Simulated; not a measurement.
# Si_i (6-fold void) (+1) in a 108-atom cell of SiC (P6_3mc)

Wanted: the geometry of Si_i (6-fold void) at charge +1 in SiC (P6_3mc), and the states that it brings. We take a cell of 108 host atoms with 1 Si put in.

Program: an electronic-structure code. Level of theory: plane-wave PAW DFT, r2SCAN and PBEsol; relaxation and single points of a defect supercell at fixed charge in a uniform background. Results are calculated unless marked as measured.

### Step 1. Set-up

The cell holds 109 atoms: 55 Si and 54 C. Cell: a = 9.236 Å, b = 9.236 Å, c = 15.108 Å, α = 90.0°, β = 90.0°, γ = 120.0°. It derives from SiC (space group P6_3mc). Nearest the centre at fractional (0.111, 0.222, 0.437): Si109 at 0.00 Å, Si5 at 2.01 Å, Si53 at 2.01 Å, Si17 at 2.01 Å, C8 at 2.01 Å, C56 at 2.01 Å, C20 at 2.01 Å, Si74 at 2.37 Å. The cell carries charge +1.

Screening for the image-charge correction: ε∞ = (7.09, 7.09, 7.35), ε0 = (10.43, 10.43, 10.95), computed on the host (DFPT, PBEsol, on the r2SCAN cell), and a cell off the functional's own equilibrium shifts the ionic part.

The cell's shortest repeat is 9.2 Å.

The run is spin-polarised, with the moment locked to 1 μB.

### Step 2. Relaxation, r2SCAN

Each atom starts 0.05 Å or so off its site in a random direction: a symmetric start keeps its symmetry, and would miss off-centre moves and Jahn–Teller distortions. Forces are taken at one point at (¼, ¼, ¼). The cell holds 1 electron fewer than the neutral one, with a uniform background that keeps it neutral on the whole. The electron count is odd, so at least one spin is unpaired; this run locks the moment at 1 μB.

Input file qp1_M1.relax/input.yaml:

```yaml
crystal:
  lattice:
    - [3.07866498, 0.0, 0.0]
    - [-1.53933249, 2.66620208, 0.0]
    - [0.0, 0.0, 15.1078644]
  atoms:
    - { symbol: Si, position: [0.33333333, 0.66666667, 0.8329854] }
    - { symbol: Si, position: [0.66666667, 0.33333333, 0.3329854] }
    - { symbol: Si, position: [0.66666667, 0.33333333, 0.66650102] }
    - { symbol: Si, position: [0.33333333, 0.66666667, 0.16650102] }
    - { symbol: Si, position: [0.0, 0.0, 0.49972248] }
    - { symbol: Si, position: [0.0, 0.0, 0.99972248] }
    - { symbol: C, position: [0.0, 0.0, 0.87436694] }
    - { symbol: C, position: [0.0, 0.0, 0.37436694] }
    - { symbol: C, position: [0.33333333, 0.66666667, 0.70799668] }
    - { symbol: C, position: [0.66666667, 0.33333333, 0.20799668] }
    - { symbol: C, position: [0.66666667, 0.33333333, 0.54152848] }
    - { symbol: C, position: [0.33333333, 0.66666667, 0.04152848] }
  supercell: [3, 3, 1]
  defects:
    - { interstitial: { symbol: Si, position: [0.111111, 0.222222, 0.437048] } }
total_charge: 1
basis:
  ecutwfc: 500
  xc_grid: 2
hamiltonian:
  xc: r2scan
  pseudopotentials: { kind: paw, paw: { folder: soft_1 } }
kpoints:
  mp_grid: { grid: [1, 1, 1], shift: [0.25, 0.25, 0.25] }
magnetization:
  spin_polarized: true
  initial_magnetization: 1
  spin_locking: { lock_magnetization: hard }
scf:
  occupations: { method: fixed }
  max_iter: 80
output:
  forces: true
  charged_corrections:
    epsilon: [7.09, 7.09, 7.35]
    static_epsilon: [10.43, 10.43, 10.95]
relax:
  f_tol: 0.02
  max_steps: 80
  random_displacement: { amplitude: 0.05, seed: 5208 }
checkpoint:
  write: "../qp1_M1.relax.run"
  compress: false
  write_wavefunctions: true
  write_every: 100000
```

On the command line:

```console
dft run input.yaml --threads 4 --pin off --max-ram 15073MiB --backend cpu --events-out ev --progress --plain --runs-dir out
```

Numbers of over 12 decimals in the logs are rounded to 6 here.

What it wrote:

```text
[... repeated set-up lines and file paths are left out, and long positions are rounded to six places ...]
Warning: This run holds its total moment fixed (magnetization.spin_locking.lock_magnetization: hard) and mixes its density by anderson or broyden (scf.mixing.algorithm, typed or taken by auto). [...]
Engine: dft, aarch64-unknown-linux-gnu
Pseudopotentials: kind: paw
Pseudopotential: Si, paw, valence charge 4, recommended cutoff 500 eV (meta_gga), soft_1/Si.paw
Pseudopotential: C, paw, valence charge 4, recommended cutoff 500 eV (meta_gga), soft_1/C.paw
Functional definition: r2SCAN
  parameter k0 = 0.174
  parameter k1 = 0.065
  parameter a1 = 4.9479
  exchange = r2scan_x(k0 = k0, k1 = k1, a1 = a1)
  correlation = r2scan_c
Crystal: 109 atoms, lattice volume = 1116.095 Å³
Basis set: ecut = 500 eV, 28399 PW (Γ), exchange–correlation on 144×144×240 points (8 copies of the dense FFT grid, shifted against one another)
Bands: 327, of which v1, the nominal top of the filled ones, is band 218 counted from 1 (217 counted from 0)
Symmetry: 1 space group operations
k-points: 1
Non-local potential: Si, projectors of the file, l = 0: 2, l = 1: 2, l = 2: 1
Non-local potential: C, projectors of the file, l = 0: 2, l = 1: 2, l = 2: 1
PAW form: soft (Blöchl's): semilocal exchange-correlation on the pseudo side does not see the compensation charge
PAW frozen core: Si, regenerated for the run's functional (the file was generated under x = pbe(κ = 0.804, μ = 0.219515), c = pbe(β = 0.066725))
PAW frozen core: C, regenerated for the run's functional (the file was generated under x = pbe(κ = 0.804, μ = 0.219515), c = pbe(β = 0.066725))
PAW one-centre angular grid: Si, 302 points (default); XC on 160 Gauss nodes
PAW one-centre angular grid: C, 302 points (default); XC on 219 of its mesh's 2255 points in the sphere
Initial density: superposition of atomic densities (chi_scale 0.1, normalization cell)
Starting moments: Σ|m| = 1 μB on 109 of 109 sites
Initial wavefunctions: pseudopotential atomic-orbital guess
Functional: x = r2scan, c = r2scan; τ floored in thin density (d = 2e-4 eV/Å³)
SCF iter   1: F=—  HF=-48843.518267 eV  |F-HF|=—  |Δ(HF+E_count)|=         —  Δρ=7.23e-2 (↑7.18e-2 ↓7.23e-2)  dr2=2.90e2  dr2_τ=7.47e0  dr2_m=1.05e-2  M=1.000 μB ∫|m|=1.001 μB  β_m=1.20  ethr=3.10e-3  ⟨swp⟩=5.0  Hψ=2246  notcnv=0  defer=206
preconditioner: auto → Resta (q_TF=auto, 2.332 Å⁻¹)  ε∞=3.8  [insulator: Δε(μ)=0.109 eV  Ē_g=13.735 eV  n_scr=244 (ndim 8)  ℏωp=23.2 eV  f_vac=0.000  ε∞_Penn≈3.8]
spin=Collinear: Resta preconditioning applied to the charge; magnetization (m = ρ↑ − ρ↓) channel mixes plain (no charge-response kernel on spin).
SCF iter   2: F=—  HF=-48786.315421 eV  |F-HF|=—  |Δ(HF+E_count)|=    5.72e1  Δρ=4.18e-2 (↑4.18e-2 ↓4.18e-2)  dr2=9.43e1  dr2_τ=3.93e-1  dr2_m=1.08e-3  M=1.000 μB ∫|m|=1.099 μB  β_m=1.20  ethr=3.10e-3  ⟨swp⟩=3.0  Hψ=1120  notcnv=0  defer=213  κ⁻¹=1.0e0(r=1)
SCF iter   3: F=—  HF=-48768.606514 eV  |F-HF|=—  |Δ(HF+E_count)|=    1.77e1  Δρ=1.58e-2 (↑1.57e-2 ↓1.58e-2)  dr2=7.91e0  dr2_τ=3.49e-2  dr2_m=1.89e-3  M=1.000 μB ∫|m|=1.198 μB  β_m=1.20  ethr=3.10e-3  ⟨swp⟩=3.5  Hψ=1015  notcnv=0  defer=211  κ⁻¹=6.1e-2(r=2)
SCF iter   4: F=—  HF=-48769.318066 eV  |F-HF|=—  |Δ(HF+E_count)|=   7.12e-1  Δρ=1.04e-2 (↑1.04e-2 ↓1.04e-2)  dr2=2.82e0  dr2_τ=1.47e-2  dr2_m=2.88e-4  M=1.000 μB ∫|m|=1.170 μB  β_m=1.20  ethr=1.82e-3  ⟨swp⟩=3.0  Hψ=1001  notcnv=0  defer=215  κ⁻¹=3.8e-3(r=3)
SCF iter   5: F=—  HF=-48769.780222 eV  |F-HF|=—  |Δ(HF+E_count)|=   4.62e-1  Δρ=1.42e-3 (↑1.39e-3 ↓1.42e-3)  dr2=1.26e-1  dr2_τ=8.16e-4  dr2_m=7.66e-4  M=1.000 μB ∫|m|=1.133 μB  β_m=1.20  ethr=6.47e-4  ⟨swp⟩=4.5  Hψ=891  notcnv=0  defer=215  κ⁻¹=9.2e-5(r=4)
SCF iter   6: F=—  HF=-48769.779836 eV  |F-HF|=—  |Δ(HF+E_count)|=   3.87e-4  Δρ=7.24e-4 (↑7.10e-4 ↓7.24e-4)  dr2=2.10e-2  dr2_τ=1.94e-4  dr2_m=7.29e-5  M=1.000 μB ∫|m|=1.138 μB  β_m=1.20  ethr=2.91e-5  ⟨swp⟩=4.5  Hψ=893  notcnv=0  defer=215  κ⁻¹=7.6e-5(r=5)
SCF iter   7: F=—  HF=-48769.784951 eV  |F-HF|=—  |Δ(HF+E_count)|=   5.12e-3  Δρ=4.28e-4 (↑4.26e-4 ↓4.28e-4)  dr2=5.31e-3  dr2_τ=2.89e-5  dr2_m=3.28e-5  M=1.000 μB ∫|m|=1.137 μB  β_m=1.20  ethr=4.83e-6  ⟨swp⟩=3.5  Hψ=998  notcnv=0  defer=215  κ⁻¹=7.1e-6(r=6)
SCF iter   8: F=—  HF=-48769.785767 eV  |F-HF|=—  |Δ(HF+E_count)|=   8.16e-4  Δρ=1.93e-4 (↑1.84e-4 ↓1.93e-4)  dr2=1.04e-3  dr2_τ=5.47e-6  dr2_m=1.03e-5  M=1.000 μB ∫|m|=1.135 μB  β_m=1.20  ethr=1.22e-6  ⟨swp⟩=2.5  Hψ=992  notcnv=0  defer=215  κ⁻¹=2.3e-6(r=7)
SCF iter   9: F=—  HF=-48769.786243 eV  |F-HF|=—  |Δ(HF+E_count)|=   4.76e-4  Δρ=4.85e-5 (↑4.45e-5 ↓4.85e-5)  dr2=7.77e-5  dr2_τ=4.31e-7  dr2_m=2.21e-6  M=1.000 μB ∫|m|=1.136 μB  β_m=1.20  ethr=2.39e-7  ⟨swp⟩=2.0  Hψ=881  notcnv=0  defer=215  κ⁻¹=6.0e-7(r=8)
SCF iter  10: F=—  HF=-48769.786270 eV  |F-HF|=—  |Δ(HF+E_count)|=   2.68e-5  Δρ=2.04e-5 (↑2.00e-5 ↓2.04e-5)  dr2=1.31e-5  dr2_τ=7.16e-8  dr2_m=2.65e-7  M=1.000 μB ∫|m|=1.136 μB  β_m=1.20  ethr=1.79e-8  ⟨swp⟩=2.5  Hψ=882  notcnv=0  defer=215  κ⁻¹=1.9e-7(r=8)
SCF iter  11: F=—  HF=-48769.786266 eV  |F-HF|=—  |Δ(HF+E_count)|=   3.46e-6  Δρ=1.21e-5 (↑1.18e-5 ↓1.21e-5)  dr2=4.44e-6  dr2_τ=2.53e-8  dr2_m=4.50e-8  M=1.000 μB ∫|m|=1.135 μB  β_m=1.20  ethr=2.30e-9  ⟨swp⟩=4.0  Hψ=1859  notcnv=0  κ⁻¹=5.5e-7(r=8)
SCF iter  12: F=-48769.786265 eV  HF=-48769.786265 eV  |F-HF|=1.92e-7  |Δ(HF+E_count)|=   1.39e-6  Δρ=5.12e-6 (↑5.09e-6 ↓5.12e-6)  dr2=8.43e-7  dr2_τ=5.07e-9  dr2_m=1.01e-8  M=1.000 μB ∫|m|=1.135 μB  ethr=1.02e-9  ⟨swp⟩=4.0  Hψ=1535  notcnv=0
SCF 1 converged in 12 iterations: F = -48769.786265 eV  dr2 = 8.43e-7
  greatest PAW one-centre occupation: 0.797 electrons in one spin orbital (limit 2), on the Si atom at site 108 (counted from 0), in its partial waves of l = 0
relax step   1: F+E_penalty+E_count = -48769.78626496 eV  Δ(F+E_penalty+E_count) = +0.000e0 eV  max|allowed force component| = 7.554e0 eV/Å  Δτ_max = 0.0000 Å  (12 SCF iters, dr2 threshold 1.00e-5 eV, accepted)
[... the SCF cycles and remarks between the steps are left out from here to the last step ...]
relax step   2: F+E_penalty+E_count = -48775.09578185 eV  Δ(F+E_penalty+E_count) = -5.310e0 eV  max|allowed force component| = 3.202e0 eV/Å  Δτ_max = 0.1457 Å  (8 SCF iters, dr2 threshold 1.00e-4 eV, accepted)
relax step   3: F+E_penalty+E_count = -48776.81902567 eV  Δ(F+E_penalty+E_count) = -1.723e0 eV  max|allowed force component| = 6.766e-1 eV/Å  Δτ_max = 0.2000 Å  (7 SCF iters, dr2 threshold 1.00e-4 eV, accepted)
[...]
relax step   7: F+E_penalty+E_count = -48777.05811969 eV  Δ(F+E_penalty+E_count) = -4.993e-3 eV  max|allowed force component| = 3.701e-2 eV/Å  Δτ_max = 0.0071 Å  (6 SCF iters, dr2 threshold 1.59e-6 eV, accepted)
SCF iter   1: F=—  HF=-48777.058758 eV  |F-HF|=—  |Δ(HF+E_count)|=         —  Δρ=5.48e-5 (↑5.44e-5 ↓5.48e-5)  dr2=1.44e-4  dr2_τ=2.42e-5  dr2_m=4.25e-7  M=1.000 μB ∫|m|=1.163 μB  β_m=1.20  ethr=3.18e-7  ⟨swp⟩=5.0  Hψ=1246  notcnv=0  defer=215
SCF iter   2: F=—  HF=-48777.058767 eV  |F-HF|=—  |Δ(HF+E_count)|=   8.28e-6  Δρ=3.97e-5 (↑3.97e-5 ↓3.96e-5)  dr2=7.07e-5  dr2_τ=8.31e-8  dr2_m=4.40e-8  M=1.000 μB ∫|m|=1.163 μB  β_m=1.20  ethr=3.32e-8  ⟨swp⟩=2.5  Hψ=1105  notcnv=0  defer=215  κ⁻¹=1.0e0(r=1)
SCF iter   3: F=—  HF=-48777.058294 eV  |F-HF|=—  |Δ(HF+E_count)|=   4.72e-4  Δρ=1.78e-5 (↑1.77e-5 ↓1.78e-5)  dr2=1.28e-5  dr2_τ=3.00e-8  dr2_m=5.15e-9  M=1.000 μB ∫|m|=1.163 μB  β_m=1.20  ethr=1.62e-8  ⟨swp⟩=2.0  Hψ=771  notcnv=0  defer=210  κ⁻¹=2.3e-1(r=2)
SCF iter   4: F=—  HF=-48777.058293 eV  |F-HF|=—  |Δ(HF+E_count)|=   1.50e-6  Δρ=6.94e-6 (↑6.79e-6 ↓6.94e-6)  dr2=2.15e-6  dr2_τ=5.98e-9  dr2_m=4.67e-9  M=1.000 μB ∫|m|=1.163 μB  β_m=1.20  ethr=2.94e-9  ⟨swp⟩=2.0  Hψ=879  notcnv=0  defer=210  κ⁻¹=1.0e-2(r=3)
SCF iter   5: F=—  HF=-48777.058293 eV  |F-HF|=—  |Δ(HF+E_count)|=   1.39e-7  Δρ=2.33e-6 (↑2.32e-6 ↓2.33e-6)  dr2=1.74e-7  dr2_τ=7.98e-10  dr2_m=1.32e-9  M=1.000 μB ∫|m|=1.163 μB  β_m=1.20  ethr=4.95e-10  ⟨swp⟩=2.0  Hψ=879  notcnv=0  defer=210  κ⁻¹=6.3e-4(r=4)
SCF iter   6: F=-48777.058293 eV  HF=-48777.058293 eV  |F-HF|=6.58e-9  |Δ(HF+E_count)|=   5.16e-8  Δρ=1.18e-6 (↑1.16e-6 ↓1.18e-6)  dr2=4.37e-8  dr2_τ=2.05e-10  dr2_m=2.66e-10  M=1.000 μB ∫|m|=1.163 μB  ethr=2.30e-11  ⟨swp⟩=4.0  Hψ=1696  notcnv=0
SCF 8 converged in 6 iterations: F = -48777.058293 eV  dr2 = 4.37e-8
relax step   8: F+E_penalty+E_count = -48777.05829319 eV  Δ(F+E_penalty+E_count) = -1.735e-4 eV  max|allowed force component| = 1.278e-2 eV/Å  Δτ_max = 0.0018 Å  (6 SCF iters, accepted)
NSCF: frozen V_eff on 1 k-points
the band table was solved once a step of the walk had ended and its energy, with any forces and stress, was formed, with the checks that follow a solve (3442 applications of the Hamiltonian). They found nothing against the state; [...]
iter 1 solved again at ethr=1.01e-11 eV; its pass at ethr=3.10e-3 eV (dr2=4.39e-8 eV) is discarded
SCF iter   1: F=—  HF=-48777.058293 eV  |F-HF|=—  |Δ(HF+E_count)|=         —  Δρ=1.18e-6 (↑1.16e-6 ↓1.18e-6)  dr2=4.38e-8  dr2_τ=2.05e-10  dr2_m=2.65e-10  M=1.000 μB ∫|m|=1.163 μB  β_m=1.20  ethr=1.01e-11  ⟨swp⟩=1.0  Hψ=1822  notcnv=0
SCF iter   2: F=-48777.058293 eV  HF=-48777.058293 eV  |F-HF|=6.66e-9  |Δ(HF+E_count)|=   4.45e-9  Δρ=8.65e-7 (↑8.65e-7 ↓8.60e-7)  dr2=2.34e-8  dr2_τ=1.04e-10  dr2_m=1.55e-11  M=1.000 μB ∫|m|=1.163 μB  ethr=1.01e-11  ⟨swp⟩=2.5  Hψ=1098  notcnv=0
SCF 9 converged in 2 iterations: F = -48777.058293 eV  dr2 = 2.34e-8
NSCF: frozen V_eff on 1 k-points
the band table was solved once a step of the walk had ended and its energy, with any forces and stress, was formed, with the checks that follow a solve (2131 applications of the Hamiltonian). They found nothing against the state; [...]
SCF converged after 2 iterations
Stability not checked: this state was not tested for a lower state beside it, because the mixer in use, unlike msr1, does not test its closes by its own steps (another_mixer; see scf.mixing.algorithm and scf.lower_state_search)
Magnetization: 1.0000 μB (218.0000 up, 217.0000 down)
Absolute magnetization: 1.1676 μB (∫|ρ↑−ρ↓|, with the PAW one-centre terms)
Spin contamination: 0.0017 ħ² per cell (⟨S²⟩ above its minimum at these occupations)
Per-site moments (μB) at R_I (Å): [(0.000179495, 0.774691), (0.00927735, 0.746296), (0.000160782, 0.773783), [... 106 left out ...]
Free energy (F): -48777.058293 eV
Harris-Foulkes:  -48777.058293 eV  (|F-HF|=6.66e-9)
Internal energy: -48777.058293 eV  (E = F + TS)
E sigma→0 (E₀):  -48777.058293 eV
Fermi energy:    12.025244 (↑ 12.025244, ↓ 10.719959) eV
--- Per-component energies (eV) ---
  E_band       = 1427.995908
  E_kinetic    = 7263.123251
  E_local      = -5098.796005  (includes V_loc(G=0)·N_el)
  E_nonlocal   = 2401.399567
  E_hartree    = 1741.792201
  E_xc         = -5530.320535
  E_vxc        = -6413.843580  (∫ρ·V_xc dr)
  E_paw        = -33992.427357  (= ΣΔE_a)
  E_vpaw       = -506.043953  (= ΣTr[D̂ρ^β])
  E_aug_tail   = 0.000815  (compensation charges beyond the density's cutoff)
  E_vtau       = 298.571621  (kinetic-family band-sum trace: ∫τ·v_τ [+ j·A + Jᵃ·Aᵃ] dr)
  E_ewald      = -15556.288619
  E_core_change = -5.541610  (= ΣΔE_core)
  E_smearing   = -0.000000  (= −TS)
  E_closure    = 0.000000  (closes the sum)
  E_deformation_potential = 18.306539  (in the stress; not in F)
  Σ components = -48777.058293   (vs F -48777.058293, Δ=0.00e0)
--- Forces (eV/Å), atoms counted from 1 ---
  atom   1  Si     0.00116383    -0.00077485     0.00120924
  atom   2  Si    -0.00662457     0.00623486     0.00507608
  [... 2 atoms left out ...]
  atom   5  Si     0.00164001    -0.00968676    -0.00270180
  [... 2 atoms left out ...]
  atom   8  C      0.00423165     0.00102233     0.00257455
  [... 5 atoms left out ...]
  atom  14  Si    -0.00715946    -0.00389909     0.00000167
  [... 2 atoms left out ...]
  atom  17  Si     0.00038838     0.00127593     0.00276451
  [... 2 atoms left out ...]
  atom  20  C      0.00260251    -0.00209072    -0.00572674
  [... 32 atoms left out ...]
  atom  53  Si     0.00519805     0.00196759    -0.00100418
  [... 2 atoms left out ...]
  atom  56  C      0.00233545    -0.00332391     0.00001179
  [... 17 atoms left out ...]
  atom  74  Si    -0.00052296     0.00773073    -0.00236977
  [... 34 atoms left out ...]
  atom 109  Si     0.00090634     0.00004666    -0.01271695
  max |Σ_I F_I| component: 4.56e-3 eV/Å
--- Charged-cell corrections in eV (Makov–Payne, q = +1.000 e, ε = [10.430, 10.430, 10.950]) ---
  F (periodic)     = -48777.058293  (uncorrected; the corrections below are reported, never added to it)
  E_corr1          = +0.166523  (monopole, q²α_M/2ε̄L, of the cell on which ε is isotropic)
  F Makov-Payne    = -48776.891770  (F + E_corr1; no measured alignment; for a localised charge, not one spread in a band: unchecked)
  no potential alignment in this run, which stands beside a crystal: run the host's input off dft write-host-input, and read the two finished runs by dft place-levels (neither reads a slab, a wire or a sheet, whose cell leaves a vacuum)
--- Band table (eV) ---
  k-point 0 ↑: bands = ["-7.2239", "-6.2326", "-6.0028", "-5.9338", [... 319 left out ...] "18.2462", "18.2944", "18.3122", "18.3433"]
  k-point 0 ↓: bands = ["-7.1849", "-6.2107", "-5.9900", "-5.9073", [... 319 left out ...] "18.2632", "18.3129", "18.3294", "18.3588"]
--- Relaxed structure (8 steps of the walk, 8 accepted, 0 SCFs on fresh bases) ---
  F+E_penalty+E_count = -48777.05829319 eV   max|allowed force component| = 1.278e-2 eV/Å
  atoms:
    - { symbol: Si, position: [0.112421, 0.221672, 0.834514] }
    - { symbol: Si, position: [0.231714, 0.100453, 0.323653] }
    [... 2 atoms left out ...]
    - { symbol: Si, position: [-0.001867, -0.000828, 0.508826] }
    [... 2 atoms left out ...]
    - { symbol: C, position: [-0.001655, 0.001517, 0.373084] }
    [... 5 atoms left out ...]
    - { symbol: Si, position: [0.231021, 0.466189, 0.324289] }
    [... 2 atoms left out ...]
    - { symbol: Si, position: [-0.001041, 0.334131, 0.509285] }
    [... 2 atoms left out ...]
    - { symbol: C, position: [-0.000542, 0.333662, 0.373232] }
    [... 32 atoms left out ...]
    - { symbol: Si, position: [0.334078, 0.335095, 0.508773] }
    [... 2 atoms left out ...]
    - { symbol: C, position: [0.331041, 0.334305, 0.372983] }
    [... 17 atoms left out ...]
    - { symbol: Si, position: [0.867053, 0.101994, 0.324349] }
    [... 34 atoms left out ...]
    - { symbol: Si, position: [0.110272, 0.222817, 0.411801] }
```

The job ended after 7.9 min (4 threads of Arm Neoverse V2, shared host; peak memory 5.3 GiB; 31 min of CPU time).

Step by step:

```
step  energy less that of the first step (eV)  largest force component (eV/Å)
   1                                   0.0000                          7.5541
   2                                  -5.3095                          3.2021
   3                                  -7.0328                          0.6766
   4                                  -7.1808                          1.0951
   5                                  -7.2543                          0.5570
   6                                  -7.2669                          0.1490
   7                                  -7.2719                          0.0370
   8                                  -7.2720                          0.0128
```

The atoms that moved most (Å, from the sites as typed, ahead of the random displacement, the mean shift of all atoms taken out):

```
 atom      dx      dy      dz  length
Si109  -0.013   0.005  -0.387   0.387
 Si74  -0.162  -0.073  -0.136   0.224
 Si14  -0.021   0.174  -0.137   0.222
  Si2   0.135  -0.085  -0.147   0.217
 Si17  -0.016   0.006   0.139   0.140
  Si5  -0.016  -0.007   0.132   0.133
 Si53  -0.003   0.014   0.131   0.132
  C83  -0.055  -0.027   0.077   0.098
```

The largest force component ends at 0.0128 eV/Å, within the tolerance of 0.02 eV/Å. The energy fell by 7.27 eV, counted from the randomly displaced start.

Neighbours of Si109 at the end:

```
atom  distance (Å)
 C56         1.861
  C8         1.864
 C20         1.866
Si17         2.311
 Si5         2.313
Si53         2.313
Si74         2.352
Si14         2.353
 Si2         2.361
```

(Continued in part 2 of 2.)

[Logs are printed without paths, hosts, clocks, repeated set-up lines and the standing remarks that a program may print on its own settings, such as how far it seeks lower states.]

[Hosts, paths, dates, database ids (printed as entryN), source tags and the programs' standing remarks are cut or masked in the printed files.]

[A defect's name tells the site on which it was built; relaxed atoms can leave that site.]

[For some hosts the program warned that the k-mesh of the response run may be too coarse for force constants and the static dielectric constant; such warnings are not shown here.]
